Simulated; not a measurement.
# Ta_Al in Al2O3 (R-3c), charge +2, part 2 of 2

One charge state (+2) of a substitutional impurity in Al2O3 (R-3c), run in a cell of 80 host atoms with 1 Al taken out and 1 Ta put in.

Plane-wave PAW DFT, PBEsol; relaxation and single points of a defect supercell at fixed charge in a uniform background.

So far: The structure; Geometry, PBEsol.

## 3. Single point

Level of this step: plane-wave PAW DFT, PBEsol; single point of a charged defect supercell on the structure relaxed with PBEsol; PAW set soft_1.

The relaxed structure is kept and the sampling changed to a 2×2×2 shifted mesh. This run also reports how far each state near the gap is spread.

The sampling is now a 2×2×2 shifted mesh.

Input file qp2.point/input.yaml:

```yaml
crystal:
  checkpoint: "../qp2.relax.run"
  host: checkpoint
total_charge: 2
basis:
  ecutwfc: 420
  xc_grid: 2
hamiltonian:
  xc: pbesol
  pseudopotentials: { kind: paw, paw: { folder: soft_1 }, xc_functional: pbe }
kpoints:
  mp_grid: { grid: [2, 2, 2], shift: [0.5, 0.5, 0.5] }
scf:
  occupations: { method: fermi_dirac, width: 0.01 }
  max_iter: 60
output:
  forces: true
  eigenvalues: true
  charged_corrections:
    epsilon: [3.29, 3.29, 3.26]
    static_epsilon: [9.66, 9.66, 11.75]
    defect_position: [0.426023, 0.426023, 0.426023]
  eigenstates: { localisation: true }
  populations: true
  band_densities: [{ bands: [v1, v1] }, { bands: [c1, c1] }]
  write_density: true
  write_potential: true
  volumetric_format: npy
checkpoint:
  read: "../qp2.relax.run"
  write: "../qp2.point.run"
  compress: false
  write_wavefunctions: false
  write_every: 100000
```

Command:

```
$ dft run input.yaml --threads 4 --pin off --max-ram 7536MiB --backend cpu --events-out ev --progress --plain --runs-dir out
```

Numbers of over 12 decimals in the logs are rounded to 6 here.

What it wrote:

```text
[...]
Warning: at least one further symmetry operation maps every atom of the structure, as the run holds it, onto an atom to within 2.00e-5 (fractional), and is not used: no operation is sought that the atoms, as the run holds them, miss by more than 2.00e-5, [...]
crystal.checkpoint: the structure is that of <dir>, a `relax` run, at its step 5: its result, under pbesol at a charge of 2 e; 80 atoms read, 0 with a starting moment; crystal.structure_sha256 for this input is
[...]
Crystal: 80 atoms, lattice volume = 684.717 Å³
Basis set: ecut = 420 eV, 13355 PW (Γ), exchange–correlation on 144×144×144 points (8 copies of the dense FFT grid, shifted against one another)
Bands: 276, of which v1, the nominal top of the filled ones, is band 196 counted from 1 (195 counted from 0)
Symmetry: 1 space group operations
[...]
k-points: 4 of 8 (time reversal used)
[...]
iter 1 solved again at ethr=2.21e-7 eV; its pass at ethr=3.10e-3 eV (dr2=8.68e-4 eV) is discarded
[...]
SCF iter   6: F=-53133.039912 eV  HF=-53133.039912 eV  |F-HF|=1.31e-10  |Δ(HF+E_count)|=   2.52e-9  Δρ=5.60e-7  dr2=2.14e-9  ethr=6.42e-12  ⟨swp⟩=8.2  Hψ=6870  notcnv=0
SCF 1 converged in 6 iterations: F = -53133.039912 eV  dr2 = 2.14e-9
[...]
SCF converged after 6 iterations
Free energy (F): -53133.039912 eV
[...]
Internal energy: -53133.039912 eV  (E = F + TS)
E sigma→0 (E₀):  -53133.039912 eV
Fermi energy:    9.881967 eV
[...]
--- Forces (eV/Å), atoms counted from 1 ---
  atom   1  Al     0.00013902     0.00033177     0.00631335
  atom   2  Ta    -0.00001248    -0.00059792    -0.00987828
  [... 15 atoms left out ...]
  atom  18  O     -0.00401950     0.00786185     0.00432580
  [... 1 atom left out ...]
  atom  20  O     -0.00423519     0.00182918     0.00153588
  [... 4 atoms left out ...]
  atom  25  O      0.00860871    -0.00012181     0.00415348
  atom  26  O      0.00399639     0.00306643     0.00135388
  [... 20 atoms left out ...]
  atom  47  O     -0.00469477    -0.00732334     0.00423203
  [... 1 atom left out ...]
  atom  49  O      0.00048803    -0.00466198     0.00158448
  [... 3 atoms left out ...]
  atom  53  Al    -0.00028113    -0.00067056     0.00788633
  [... 9 atoms left out ...]
  atom  63  Al     0.00064563    -0.00048875     0.00805698
  [... 17 atoms left out ...]
  max |Σ_I F_I| component: 7.86e-7 eV/Å
[...]
F Makov-Payne    = n/a  (the rows are of the electrons' constant alone; dft place-levels tells what screens the charge)
[...]
--- Band table (eV) ---
[...]
[... further k-points left out ...]
--- Löwdin populations: 80 sites ---
  site symbol       q [e]
     0     Al      1.7277
     1     Ta     11.2208
  [... 15 atoms left out ...]
    17      O      6.6871
  [... 1 atom left out ...]
    19      O      6.6249
  [... 4 atoms left out ...]
    24      O      6.6870
    25      O      6.6248
  [... 20 atoms left out ...]
    46      O      6.6870
  [... 1 atom left out ...]
    48      O      6.6249
  [... 3 atoms left out ...]
    52     Al      1.7414
  [... 9 atoms left out ...]
    62     Al      1.7414
  [... 17 atoms left out ...]
  spilling = 0.007559 (of n_electrons = 392.000000)
--- Band densities, each state counted as filled ---
  window                                       electrons  max residual (eV)  cut levels
  bands: [v1, v1]                               2.000000             3.1e-9           0
  bands: [c1, c1]                               2.000000             1.6e-5           0
```

It took 74 s on 4 threads of Arm Neoverse V1, shared host; peak memory 3.6 GiB; 4.8 min of CPU time.

In the SCF lines HF is the Harris–Foulkes energy and dr2 the Hartree energy of the density residual, in eV; the loop may stop once dr2 is under the threshold and the program's other checks hold. Hψ counts applications of the Hamiltonian.

Under PBEsol at a 2×2×2 shifted mesh the largest force component on this structure is 0.02 eV/Å.

States next to the filling edge at the first k-point, on the run's own zero (eigenstates.tsv). The participation number counts the atoms that a state is spread over, of 80; bands count from 0.

```csv
spin,band,energy (eV),occupation,participation,largest share on,share
both,190,7.596,2.00,37.1,O15,0.06
both,191,7.626,2.00,41.0,O48,0.05
both,192,7.626,2.00,37.5,O39,0.05
both,193,7.665,2.00,28.3,O19,0.06
both,194,7.795,2.00,42.6,O39,0.04
both,195,7.815,2.00,44.6,O37,0.04
both,196,11.959,0.00,2.8,Ta2,0.58
both,197,11.974,0.00,2.8,Ta2,0.58
both,198,12.036,0.00,2.8,Ta2,0.58
both,199,14.214,0.00,78.2,Al1,0.02
both,200,15.694,0.00,76.8,Al1,0.02
```

Under PBEsol at the first k-point of a 2×2×2 shifted mesh, the highest filled state is spread over 45 of 80 atoms, and the lowest empty one, 4.14 eV above it, is spread over 3 of 80 atoms.

Löwdin populations of the atoms near the centre, and their excess over far atoms of the same element, which can also hold differences between inequivalent host sites (the log counts sites from 0):

```csv
atom,distance from the centre (Å),electrons,excess
Ta2,0.04,11.221,-
O49,1.92,6.625,-0.142
O26,1.92,6.625,-0.142
O20,1.92,6.625,-0.142
O18,2.01,6.687,-0.080
O47,2.01,6.687,-0.080
O25,2.01,6.687,-0.080
Al1,2.78,1.728,0.000
```

Smooth density of the highest filled band in the ac plane at fractional y = 0.426, through the centre, with atoms of Ta and O and Al within 0.45 Å of it.

Values in units of 1e-2 Å⁻³, 13 rows by 16 columns, each cell a mean:
```
0.1 0.1 0.1 0.4 0.2 0.1 0.0 0.0 0.1 0.1 0.1 0.3 0.2 0.0 0.0 0.0
0.0 0.1 0.0 0.2 0.6 0.2 0.0 0.0 0.0 0.1 0.0 0.2 0.6 0.2 0.0 0.0
0.2 0.0 0.0 0.0 0.1 0.1 0.1 0.2 0.0 0.0 0.0 0.0 0.1 0.1 0.1 0.3
0.8 0.1 0.0 0.1 0.1 0.0 0.2 1.1 0.5 0.1 0.1 0.4 0.5 0.1 0.1 1.2
1.2 0.4 0.1 0.1 0.4 0.5 0.0 0.2 0.8 0.4 0.0 0.4 3.1 2.1 0.2 0.3
0.1 0.1 0.0 0.0 0.0 0.2 0.1 0.0 0.0 0.1 0.0 0.0 0.2 1.0 0.4 0.0
0.0 0.0 0.0 0.0 0.0 0.0 0.0 0.0 0.0 0.0 0.0 0.1 0.0 0.0 0.1 0.0
0.0 0.0 0.0 0.1 0.1 0.0 0.0 0.0 0.0 0.0 0.0 0.3 0.4 0.1 0.0 0.0
0.1 0.0 0.0 0.0 0.0 0.0 0.0 0.0 0.0 0.0 0.0 0.1 0.2 0.1 0.1 0.1
0.3 0.0 0.0 0.1 0.0 0.0 0.1 0.3 0.1 0.0 0.0 0.1 0.1 0.0 0.1 0.6
1.4 0.3 0.0 0.4 1.5 0.4 0.0 0.2 0.5 0.1 0.0 0.4 1.7 0.3 0.0 0.6
0.4 0.4 0.0 0.1 1.2 1.5 0.2 0.0 0.1 0.1 0.0 0.1 1.5 1.2 0.1 0.1
0.0 0.0 0.0 0.0 0.0 0.1 0.1 0.0 0.0 0.0 0.0 0.0 0.0 0.1 0.0 0.0
```
Columns run along a (10.3 Å), rows up along c (10.3 Å). Atoms in or near the plane, at fractional coordinates: Ta at (0.43, 0.43), O at (0.03, 0.22), O at (0.28, 0.12), Al at (0.43, 0.93), O at (0.03, 0.72), O at (0.27, 0.63), Al at (0.93, 0.43), O at (0.53, 0.22), O at (0.77, 0.13), Al at (0.93, 0.93), O at (0.53, 0.72), O at (0.78, 0.62).

Smooth density of the lowest empty band in the ac plane at fractional y = 0.426, through the centre, with atoms of Ta and O and Al within 0.45 Å of it.

Ten steps, logarithmic in the rise over the least value, from '0' (0.00 Å⁻³) to '9' (0.55 Å⁻³), each cell a mean:
```
00000000000000000000000000000
00000000000000000000000000000
00000000000000000000000000000
00000000000000000000000000000
00000011000000000000000000000
00000112210000000000000000000
00000124421000000000000000000
00000135642000000000000000000
00000013541000000000000000000
00000001111110000000000000000
00000013454443100000000000000
00000014688675200000000000000
00000002589876420000000000000
00000110257766764100000000000
00000011013577997410000000000
00000000001466787530000000000
00000000000134356531000000000
00000000000001123321000000000
00000000000012420110000000000
00000000000002442000000000000
00000000000000122100000000000
00000000000000001100000000000
00000000000000000000000000000
00000000000000000000000000000
```
Columns run along a (10.3 Å), rows up along c (10.3 Å). Atoms in or near the plane, at fractional coordinates: Ta at (0.43, 0.43), O at (0.03, 0.22), O at (0.28, 0.12), Al at (0.43, 0.93), O at (0.03, 0.72), O at (0.27, 0.63), Al at (0.93, 0.43), O at (0.53, 0.22), O at (0.77, 0.13), Al at (0.93, 0.93), O at (0.53, 0.72), O at (0.78, 0.62).

Electrostatic potential energy in the ac plane at fractional y = 0.426, through the centre, with atoms of Ta and O and Al within 0.45 Å of it. With pseudopotentials it is smooth inside the atoms' cores, unlike the true potential.

Ten even steps from '_' (-26 eV) to '@' (14 eV), each cell a mean:
```
%%@@@@@@@@@@@@@@%%**++##%%++**@@@@@@@@@@@@@@@@%%++**%%**++
++%%@@@@@@@@%%%%%%##++##@@@@++##@@@@@@@@@@%%%%%%****@@@@##
++##@@@@@@@@%%##%%%%##++##%%**++%%@@@@@@%%%%##%%%%****%%##
++##%%@@@@%%##****##%%##**++++++%%@@@@@@%%##**##%%%%**++++
##%%@@@@@@@@##**++**%%%%%%######%%@@@@@@%%**++++##%%%%%%##
++%%@@@@@@@@%%##****##%%%%++==##@@@@@@@@@@##**++**##%%##==
__--%%@@@@@@##++++####%%%%==__..**@@@@@@@@##****##%%%%##..
....++%%@@@@**..__--%%@@@@%%--__--%%@@@@@@++..::##%%@@@@**
%%**##%%%%@@%%==____++@@@@@@@@****%%%%%%@@##..__::%%@@@@@@
@@@@@@@@%%@@@@%%++::==%%@@@@@@@@@@@@%%%%@@@@##--::##@@@@@@
@@@@@@@@@@@@@@%%##**++**##%%@@@@@@@@@@@@@@@@@@%%**##%%@@@@
@@@@@@@@@@@@@@%%##==____::++##@@@@@@@@@@@@@@@@##++++++**%%
%%@@@@@@@@@@@@%%##==________--##@@@@@@@@@@@@@@##++**%%**++
++%%@@@@@@@@%%%%%%**..________==%%@@@@@@@@%%%%%%****@@@@##
++##@@@@@@@@%%%%%%%%++..______::**%%@@@@%%%%%%%%%%****%%##
++##%%@@@@%%######%%%%**--..__::**%%@@@@%%##**##%%%%**++++
##%%@@@@@@%%##++++**%%%%##**++**##%%@@@@%%**++++**%%%%%%##
++%%@@@@@@@@%%**++++##%%%%++==**%%%%@@@@@@%%**++++##%%##==
__--%%@@@@@@%%******##%%%%--__..**@@@@@@@@##******##%%##..
....++%%@@@@##::..==%%@@@@##::__::##@@@@@@==..::##%%@@@@**
%%**##%%%%@@%%==____++@@@@@@%%++++##%%@@@@##..__::%%@@@@@@
@@@@@@%%%%%%@@%%++::==%%@@@@@@@@@@%%%%%%@@@@##----##@@@@@@
@@@@@@@@@@@@@@@@%%######%%@@@@@@@@@@@@@@@@@@@@%%####%%@@@@
@@@@@@@@@@@@@@@@%%**++++++##@@@@@@@@@@@@@@@@%%##++++++**%%
```
Columns run along a (10.3 Å; values clipped at the 3rd and 97th percentile), rows up along c (10.3 Å). Atoms in or near the plane, at fractional coordinates: Ta at (0.43, 0.43), O at (0.03, 0.22), O at (0.28, 0.12), Al at (0.43, 0.93), O at (0.03, 0.72), O at (0.27, 0.63), Al at (0.93, 0.43), O at (0.53, 0.22), O at (0.77, 0.13), Al at (0.93, 0.93), O at (0.53, 0.72), O at (0.78, 0.62).

From the caveats of place-levels on the PBEsol run of this state at a 2×2×2 shifted mesh, each cut to its opening words:

- charge +2: it parts from the run that its charge is read beside by 2 carriers, of which the mean alone is read, by its potential at epsilon [3.29, 3.29, 3.26], taken for [...]

## 4. Results

```yaml
charge: +2
total_moment: none, the run has no spin polarisation
energy_gained_in_the_first_finished_relaxation_of_this_state_as_set_up: 4.07 eV, from the randomly displaced start
largest_displacement_from_the_ideal_sites: 0.13 Å
neighbours_of_ta2: O 1.90, O 1.90, O 1.90, O 2.04, O 2.04, O 2.04 Å
correction_by_place_levels_image_charge_and_alignment_pbesol: 1.60 eV
move_of_ta2_off_its_site: 0.03 Å
highest_filled_state_at_the_first_k_point: spread over 45 of 80 atoms
lowest_empty_state_at_the_first_k_point: 4.14 eV above it, spread over 3 of 80 atoms
```

At charge +2 the cell relaxes by 4.07 eV from its start (a figure that depends in part on that start) in its first finished relaxation; after the last one (PBEsol) atoms stand up to 0.13 Å from the ideal sites; at the first k-point the highest filled state is spread over 45 of 80 atoms and the lowest empty one lies 4.14 eV above it. place-levels (PBEsol) holds charge +2 at 0 μB, and puts (+2/+1) at 3.52 eV above the valence top, with a gap of 6.04 eV. The energy fell by 4.074 eV from the randomly displaced start; against the sites as typed, Al1 ends farthest off, by 0.13 Å, once the mean shift is taken out. Against a neutral run at the same places, place-levels reads the difference in charge as narrow (1.36 Å where it is widest against the cell, wide from 1.36 Å); the carrier so read can be that of either run. Limits: PBEsol makes the gap too small and tends to spread out bound carriers; spin–orbit coupling, which can matter with heavy atoms, is left out.

[Logs are printed without paths, hosts, clocks, repeated set-up lines and the standing remarks that a program may print on its own settings, such as how far it seeks lower states.]

[Hosts, paths, dates, database ids (printed as entryN), source tags and the programs' standing remarks are cut or masked in the printed files.]

[A defect's name tells the site on which it was built; relaxed atoms can leave that site.]

[For some hosts the program warned that the k-mesh of the response run may be too coarse for force constants and the static dielectric constant; such warnings are not shown here.]
